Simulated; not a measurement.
# Collinear magnetic orders of EuF2

Wanted: the moments of EuF2 and the energy of each order that was tried.

Program: an electronic-structure code. Level of theory: PBEsol with U = 6 eV on Eu f; plane-wave spin-polarised DFT, collinear, default PAW files, self-consistent single point. Results are calculated unless marked as measured.

This is a report of a sequence of runs, with most program output left out.

The database entry behind the starting cell differs from later determinations by our own check (about 0.8 % short), so it need not match the best structure at ambient conditions.

### 1. The structure

The structure is cubic, space group Fm-3m (No. 225). Conventional cell: a = 5.796 Å, b = 5.796 Å, c = 5.796 Å, α = 90.00°, β = 90.00°, γ = 90.00°. Nearest to Eu lie 8 F at 2.51 Å. F has 4 Eu at 2.51 Å nearest. Farther neighbours and most contacts between anions are not listed.

### 2. Start 1: ferro +

The first start has every moment pointing the same way.

The input, input.yaml:

```yaml
crystal:
  lattice:
    - [0.0, 2.898, 2.898]
    - [2.898, 0.0, 2.898]
    - [2.898, 2.898, 0.0]
  atoms:
    - { symbol: Eu, position: [0.0, 0.0, 0.0], spin: 7.0 }
    - { symbol: F, position: [0.25, 0.25, 0.25] }
    - { symbol: F, position: [0.75, 0.75, 0.75] }
magnetization:
  spin_polarized: true
kpoints:
  mp_grid: { grid: [8, 8, 8] }
hamiltonian:
  xc: pbesol
  hubbard: { sites: [{ species: Eu, l: f, u_eff: 6.0 }] }
scf:
  occupations: { method: fermi_dirac, width: 0.05 }
  lower_state_search: "off"
checkpoint:
  write: ground.run
  compress: false
  write_wavefunctions: false
  write_every: 100000
```

Started as:

```bash
$ dft run input.yaml --threads 2 --pin off --max-ram 5120MiB --backend cpu --events-out ev --progress --plain --runs-dir out
```

Wall time 3.7 s (2 threads of Arm Neoverse V2, shared host); peak memory 0.34 GiB; 6.7 s of CPU time.

Site moment by atom:

| atom | site moment (μB) |
| --- | --- |
| Eu1 | 6.76 |
| F2 | -0.01 |
| F3 | -0.01 |

The run ends ferromagnetic, with moments up to 6.76 μB.

### 3. Start 2: antiferro q=(0,0,1/2) +−

Wavevectors q are in fractions of the reciprocal vectors of the first cell as typed.

Opposed moments come next; the k mesh has the same density, so that energies compare.

This order needs a doubled cell of 6 atoms.

input.yaml, the sections that differ from step 2:

```yaml
crystal:
  lattice:
    - [0.0, 2.898, 2.898]
    - [2.898, 0.0, 2.898]
    - [5.796, 5.796, 0.0]
  atoms:
    - { symbol: Eu, position: [0.0, 0.0, 0.0], spin: 7.0 }
    - { symbol: Eu, position: [0.0, 0.0, 0.5], spin: -7.0 }
    - { symbol: F, position: [0.25, 0.25, 0.125] }
    - { symbol: F, position: [0.25, 0.25, 0.625] }
    - { symbol: F, position: [0.75, 0.75, 0.375] }
    - { symbol: F, position: [0.75, 0.75, 0.875] }
kpoints:
  mp_grid: { grid: [8, 8, 4] }
output:
  write_density: true
  write_potential: true
  elf: true
  volumetric_format: npy
# magnetization, hamiltonian, scf, checkpoint: as in step 2
```

Wall time 8.4 s (2 threads); peak memory 0.57 GiB; 16 s of CPU time.

Site moment by atom:

| atom | site moment (μB) |
| --- | --- |
| Eu1 | 6.76 |
| Eu2 | -6.76 |
| F3 | 0.00 |
| F4 | 0.00 |
| F5 | 0.00 |
| F6 | 0.00 |

The run ends antiferromagnetic, with moments up to 6.76 μB, 0.135 meV an atom below the first run in free energy.

### 4. Order 3, typed as antiferro q=(0,1/2,1/2) +−

The density is converged from the given moments; the state reached depends on that start.

This order needs a doubled cell of 6 atoms.

This run holds the same structure in another cell (b 4.098 → 8.197 Å, c 8.197 → 7.099 Å, α 60.0 → 30.0°, β 60.0 → 54.7°).

input.yaml, the sections that differ from step 3:

```yaml
crystal:
  lattice:
    - [0.0, 2.898, 2.898]
    - [5.796, 0.0, 5.796]
    - [5.796, 2.898, 2.898]
  atoms:
    - { symbol: Eu, position: [0.0, 0.0, 0.0], spin: 7.0 }
    - { symbol: Eu, position: [0.0, 0.5, 0.0], spin: -7.0 }
    - { symbol: F, position: [0.25, 0.0, 0.25] }
    - { symbol: F, position: [0.25, 0.5, 0.25] }
    - { symbol: F, position: [0.75, 0.0, 0.75] }
    - { symbol: F, position: [0.75, 0.5, 0.75] }
kpoints:
  mp_grid: { grid: [8, 4, 8] }
# magnetization, hamiltonian, scf, checkpoint: as in step 3
# output: removed
```

It took 8.8 s on 2 threads; peak memory 0.57 GiB.

Site moment by atom:

| atom | site moment (μB) |
| --- | --- |
| Eu1 | 6.76 |
| Eu2 | -6.76 |
| F3 | 0.00 |
| F4 | 0.00 |
| F5 | 0.00 |
| F6 | 0.00 |

The run ends antiferromagnetic, with moments up to 6.76 μB, 0.143 meV an atom below the first run in free energy.

### 5. Energies of the orders

Lowest of the starts tried; no proof of the ground state. Ranking, by row:

| typed order | final state | order kept | energy over the lowest (meV an atom) | energy (meV a magnetic atom) | largest moment (μB) | net moment (μB a cell) | atoms |
| --- | --- | --- | --- | --- | --- | --- | --- |
| antiferro q=(0,1/2,1/2) +- | antiferromagnetic | yes | 0 | 0 | 6.762 | 0 | 6 |
| antiferro q=(0,0,1/2) +- | antiferromagnetic | yes | 0.009 | 0.026 | 6.762 | 0 | 6 |
| ferro + | ferromagnetic | yes | 0.143 | 0.43 | 6.762 | 7 | 3 |

### 6. Check by the couplings

Couplings from a run on the lowest state (constrained moments), the nearest shells, then any above a tenth of the largest J:

| pair | distance (Å) | mean J (meV) | range within the shell (meV) |
| --- | --- | --- | --- |
| Eu–Eu | 4.10 | -0.0263 | 0.049 |
| Eu–Eu | 5.80 | -0.00410 | 0 |
| Eu–Eu | 7.10 | 2.9e-4 | 0 |
| Eu–Eu | 8.20 | 1.8e-4 | 0 |
| Eu–Eu | 9.16 | 6.7e-6 | 0 |
| Eu–Eu | 10.04 | 3.0e-5 | 0 |

With E = −Σ J e·e over ordered pairs, summed pair by pair out to 10.84 Å, the orders cost (meV a magnetic atom):

| typed order | self-consistent | from the couplings |
| --- | --- | --- |
| antiferro q=(0,1/2,1/2) +- | 0.0 | 0.0 |
| antiferro q=(0,0,1/2) +- | 0.0 | 0.3 |
| ferro + | 0.4 | 0.7 |

### 7. Summary of results

- lowest state found: antiferromagnetic (typed antiferro q=(0,1/2,1/2) +−)
- largest site moment in that state: 6.76 μB
- net moment a cell in that state: 0 μB
- next state: antiferromagnetic, 0.0256 meV a magnetic atom higher

What this shows: Of the runs that finished, the antiferromagnetic state from the start «antiferro q=(0,1/2,1/2) +−» lies lowest, with moments up to 6.76 μB, 0.026 meV a magnetic atom below the next, another antiferromagnetic state. The two lowest states lie so close that the mesh, the functional or spin–orbit coupling could swap them. The moments on Eu change by no more than 1 % between the orders, so they keep their size. The couplings rank the orders as the self-consistent runs do; the largest miss is 0.287 meV, on an order at 0.0256 meV.

Caveats: Only 3 distinct end states were reached, which is no proof of the ground state: further patterns and wavevectors are not in the ranking. The cell is a database entry; whether it is the phase that this substance takes at low temperature was not checked, so the results belong to this structure alone. The program's own search for lower states was off in the run that this rests on. The 4f shell is half filled, so it carries no orbital moment to first order.

[Logs and program files are shortened in this print: banners, set-up blocks, solver, clock and traceback lines can be left out without a mark of their own.]

[Logs are printed without paths, hosts, clocks, repeated set-up lines and the standing remarks that a program may print on its own settings, such as how far it seeks lower states.]

[Hosts, paths, dates, database ids (printed as entryN), source tags and the programs' standing remarks are cut or masked in the printed files.]

[Where a cell is said to come from a database of computed structures, the database is the Materials Project.]
